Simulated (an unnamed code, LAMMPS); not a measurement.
**What do other settings change for water on Al(100) at 330 K (249 atoms)?**

The cell holds 249 atoms: 75 Al, 58 O and 116 H. Cell: a = 14.319 Å, b = 14.319 Å, c = 15.138 Å, α = 90.0°, β = 90.0°, γ = 90.0°. It derives from Al (Al(100), 3 layers of 5 x 5 atoms, a = 4.05 A). 58 H2O placed at random, at 0.997 g/cm³, on a fixed slab of Al(100), 3 layers of 5 x 5 atoms, a = 4.05 Å, filling the gap to the slab's periodic image; overlaps pushed apart, then 10 ps at 400 K with 12-6 metals of Heinz, Vaia, Farmer and Naik (J. Phys. Chem. C 112, 17281 (2008)); SPC/E water (Berendsen, Grigera and Straatsma, J. Phys. Chem. 91, 6269 (1987)). Snapshot after 20 ps at 330 K and fixed volume. Regions: solid, 75 atoms (75 Al); liquid, 174 atoms (58 O and 116 H).

Geometry: as built.

Reference run: Kohn-Sham DFT, PBE+D3(BJ), PAW (set soft_2), plane waves (unnamed code), cutoff 750 eV, Γ point, fermi-dirac smearing of 0.05 eV.

```
r.m.s. force component                           : 0.4666 eV/Å
spacing of highest filled and lowest empty level : 0.1328 eV
SCF cycles                                       : 10
time                                             : 53 s on 8 threads of AMD EPYC 9R14 (Zen 4), shared host
```

Variants, in no order:
A. support functions medium, spacing 0.275 Å
B. support functions medium, spacing 0.33 Å
C. support functions medium, spacing 0.238 Å

**Question.** Rank the variants by how far their forces lie from the reference's, least first.

C, A, B.

| variant | Δ force, r.m.s. (meV/Å) | share of r.m.s. force (%) | time over the reference's |
| --- | --- | --- | --- |
| C. support functions medium, spacing 0.238 Å | 1.21 | 0.259 | 1.5 |
| A. support functions medium, spacing 0.275 Å | 15.2 | 3.27 | 1.0 |
| B. support functions medium, spacing 0.33 Å | 63.1 | 13.5 | 0.93 |

The electron count is odd and the run has no spin polarisation, so levels at the top are partly filled by construction.

[Logs are printed without paths, hosts, clocks, repeated set-up lines and the standing remarks that a program may print on its own settings, such as how far it seeks lower states.]

[Hosts, paths, dates, database ids (printed as entryN), source tags and the programs' standing remarks are cut or masked in the printed files.]
